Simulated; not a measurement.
# Lattice dynamics of GaSb (F-43m), part 2 of 2

Aim: the vibrations of GaSb (F-43m), their spectra, and whether the structure is stable.

DFT PBEsol, scalar-relativistic, plane waves, PAW.

So far: The starting structure; Bringing the structure to rest. The relaxed cell has a = 6.111 Å (conventional setting).

The database entry behind the starting cell differs from later determinations by our own check (about 0.4 % long), so it need not match the best structure at ambient conditions.

### Step 3. Tight relaxation

Phonons need a cell at rest on their own settings, so the relaxation is repeated with tight tolerances on forces and stress, using the mesh and the filling of the phonon run that follows.

The input, input.yaml:

```yaml
crystal:
  lattice:
    - [0.0, 3.0556126936, 3.0556126936]
    - [3.0556126936, 0.0, 3.0556126936]
    - [3.0556126936, 3.0556126936, 0.0]
  atoms:
    - { symbol: Ga, position: [0.0, 0.0, 0.0] }
    - { symbol: Sb, position: [0.25, 0.25, 0.25] }
kpoints:
  mp_grid: { grid: [14, 14, 14] }
hamiltonian:
  xc: pbesol
scf:
  occupations: { method: methfessel_paxton, width: 0.2 }
output:
  forces: true
  stress: true
  eigenvalues: true
relax:
  adjacent_minimum: "off"
  f_tol: 0.001
  max_steps: 60
  cell: { stress_tol: 0.01 }
```

Launch:

```bash
> dft run input.yaml --threads 4 --pin off --max-ram 8192MiB --backend cpu --events-out ev --progress --plain --runs-dir out
```

Numbers of over 12 decimals in the logs are rounded to 6 here.

The program printed:

```text
[...]
Crystal: 2 atoms, lattice volume = 57.059 Å³
Basis set: ecut = 420 eV, 1139 PW (Γ), exchange–correlation on 60×60×60 points (8 copies of the dense FFT grid, shifted against one another)
Bands: 18, of which v1, the nominal top of the filled ones, is band 14 counted from 1 (13 counted from 0)
Symmetry: 24 space group operations
[...]
k-point 103: bands = [... 10 lower, -1.4172, 0.9103, 4.2549, 4.4674, 10.9221, 11.2205, 12.6689, 12.7117]
--- Relaxed structure (1 steps of the walk, 1 accepted, 1 SCFs on fresh bases) ---
[...]
cell:  # Å, volume = 57.0591 Å³
    - [0.0, 3.0556126936, 3.0556126936]
    - [3.0556126936, 0.0, 3.0556126936]
    - [3.0556126936, 3.0556126936, 0.0]
  atoms:
    - { symbol: Ga, position: [0.0, 0.0, 0.0] }
    - { symbol: Sb, position: [0.25, 0.25, 0.25] }
[key lines of the parts left out:]
SCF converged after 6 iterations
Free energy (F): -10151.534827 eV
Fermi energy:    7.663587 eV
P = ⅓ Tr σ = -0.0036 GPa (-0.036 kbar)
```

Wall time 4.3 s (4 threads of Intel Xeon at 2.60GHz (Ice Lake), shared host); peak memory 0.49 GiB.

Little changed from the start: no atom moved by 0.005 Å and no cell edge by 0.1 %.

This step gave:

- pressure: -0.003555 GPa

The forces vanish by symmetry and the pressure is -0.004 GPa, within the tolerances set. The cell now holds 28.53 Å³/atom.

### Step 4. Zone-centre response

The zone centre is the only wavevector solved here; it holds the modes that light can see, as far as symmetry allows. No field response is asked, since the mesh shows no gap.

Changes to input.yaml since step 3:

```diff
@@ -15,9 +15,4 @@
 output:
-  forces: true
-  stress: true
   eigenvalues: true
-relax:
-  adjacent_minimum: "off"
-  f_tol: 0.001
-  max_steps: 60
-  cell: { stress_tol: 0.01 }
+phonons:
+  method: dfpt
```

The program printed:

```text
zone centre: on kpoints.mp_grid the ground state, and the responses unless they are solved on pairs of k-points, stand on 244 of the mesh's 2744 k-points, reduced under 8 symmetry operations, with k and −k counted as one. Each operation leaves every solved displacement unchanged or reverses it
[...]
Crystal: 2 atoms, lattice volume = 57.059 Å³
Basis set: ecut = 420 eV, 1139 PW (Γ), exchange–correlation on 60×60×60 points (8 copies of the dense FFT grid, shifted against one another)
Bands: 18, of which v1, the nominal top of the filled ones, is band 14 counted from 1 (13 counted from 0)
Symmetry: 24 space group operations
k-points: 244 of 2744 (irreducible under 8 space group operations, time reversal used)
[...]
SCF iter   1: F=—  HF=-10151.537641 eV  |F-HF|=—  |Δ(HF+E_count)|=         —  Δρ=2.63e-3  dr2=5.27e-3  ethr=1.77e-3  ⟨swp⟩=5.1  Hψ=21094  notcnv=0
[...]
SCF iter   9: F=-10151.534827 eV  HF=-10151.534827 eV  |F-HF|=0.00e0  |Δ(HF+E_count)|=  3.64e-12  S|Δr|=    0.00e0  Δρ=5.30e-8  dr2=7.37e-13  ethr=1.00e-12  ⟨swp⟩=6.0  Hψ=18536  notcnv=0
SCF 1 converged in 9 iterations: F = -10151.534827 eV  dr2 = 7.37e-13
[...]
DFPT response loops at Γ: preconditioner auto → Kerker (q_TF=auto, 2.423 Å⁻¹) (partly filled bands, converged f_vac=0.077); β = 1.00, the filter's whole step (`scf.mixing.beta` (0.50) is not read by the response loops under this deck's `scf.mixing.preconditioner`; to damp them name `kerker` or `kerker_dos`, under which they read `scf.mixing.beta`, and type it under 1.00, their step now; both keys bind the ground state too); Broyden in place of MSR1
SCF converged after 9 iterations
[...]
Free energy (F): -10151.534827 eV
[...]
Internal energy: -10151.535205 eV  (E = F + TS)
E sigma→0 (E₀):  -10151.534922 eV
Entropy (-TS):   0.000378 eV (0.189 meV/atom)
Fermi energy:    7.663587 eV
[...]
--- Band table (eV; the first three rows and the last of 244) ---
  k-point 0: bands = [... 10 lower, -3.9209, 7.6062, 7.6062, 7.6062, 7.6084, 10.3756, 10.3756, 10.3756]
  k-point 1: bands = [... 10 lower, -3.8680, 6.4816, 7.5129, 7.5129, 8.4092, 10.5038, 10.5038, 10.5475]
  k-point 2: bands = [... 10 lower, -3.7114, 5.2795, 7.2884, 7.2884, 8.6161, 10.8079, 10.8079, 11.2114]
  k-point 243: bands = [... 10 lower, -1.4172, 0.9103, 4.2549, 4.4674, 10.9221, 11.2205, 12.6689, 12.7117]
--- Phonons (Γ-DFPT): 2 representative perturbations + reference, on 244 of 2744 k-points (Σ response iterations 6) ---
  k mesh reduced under 8 symmetry operations, with k and −k counted as one. Each operation leaves every solved displacement unchanged or reverses it
  ASR residual: 1.994e-5 → 0.000e0 eV/Å²; symmetrization residual: 2.328e-5 eV/Å²
  ASR residual per site (eV/Å²): 8.90e-6 1.99e-5
  Γ frequencies (cm⁻¹): 0.00 0.00 0.00 218.74 218.74 218.74
  non-analytic LO–TO correction: not included (Born effective charges unavailable; polar crystals: no LO–TO splitting at Γ)
```

It took 17 s on 4 threads; peak memory 1 GiB; 61 s of CPU time.

The column dr2 measures how far the density is from self-consistency, as an energy; F and HF (Harris–Foulkes) agree once it is small.

This step gave:

* sum-rule residual before enforcement: 1.99e-5 eV/Å²
* point group: -43m
* highest optical mode at the zone centre (no LO-TO term): 218.7 cm⁻¹
* lowest optical zone-centre mode: 218.7 cm⁻¹

Patterns of degenerate modes are one choice out of their space. Modes at Γ, with each element's share of the kinetic energy:

| mode | frequency (cm⁻¹) | symmetry | Ga % | Sb % |
| --- | --- | --- | --- | --- |
| 1 | 0.0 | acoustic | 36 | 64 |
| 2 | 0.0 | acoustic | 36 | 64 |
| 3 | 0.0 | acoustic | 36 | 64 |
| 4 | 218.7 | T2 | 64 | 36 |
| 5 | 218.7 | T2 | 64 | 36 |
| 6 | 218.7 | T2 | 64 | 36 |

Displacements in mode 4 (218.7 cm⁻¹), the largest set to 1:
```
Ga1  0.00 -0.38  1.00
Sb2  0.00  0.22 -0.57
```

Before it was imposed, the acoustic sum rule was missed by 2.0e-5 eV/Å². Small misses are needed for a sound result but don't prove that mesh and cutoff are converged. The lowest optical mode is real, 219 cm⁻¹.

### Step 5. Summary of results

```yaml
space_group_after_relaxation_within_0p01_a: F-43m
volume_per_atom: 28.5 Å³
electronic_character: no gap on this mesh
highest_optical_mode_at_the_zone_centre_no_lo_to_term: 219 cm⁻¹
lowest_optical_zone_centre_mode: 219 cm⁻¹
imaginary_modes_at_gamma_the_only_wavevector_solved: none
```

In words: The structure is stable against zone-centre distortions, since no mode there is imaginary; other wavevectors were not solved, so zone-boundary instabilities are untested. The optical modes at Γ form one degenerate level at 219 cm⁻¹. No dispersion was computed. Where the functional closes the gap at Γ, the partly filled states at that one point of a Γ-centred mesh soften the zone-centre modes by up to a few per cent. With no gap, or one that is small against the smearing, the frequencies hang on the k mesh and the smearing, most of all near Kohn anomalies. A semilocal functional can close a gap that the real compound would have, so the metallic treatment may be an artefact of the level. Spin-orbit coupling is left out, which can matter for the heavy elements here. These are harmonic frequencies at zero temperature: anharmonic shifts, linewidths and thermal expansion are left out.

[Logs are printed without paths, hosts, clocks, repeated set-up lines and the standing remarks that a program may print on its own settings, such as how far it seeks lower states.]

[Hosts, paths, dates, database ids (printed as entryN), source tags and the programs' standing remarks are cut or masked in the printed files.]
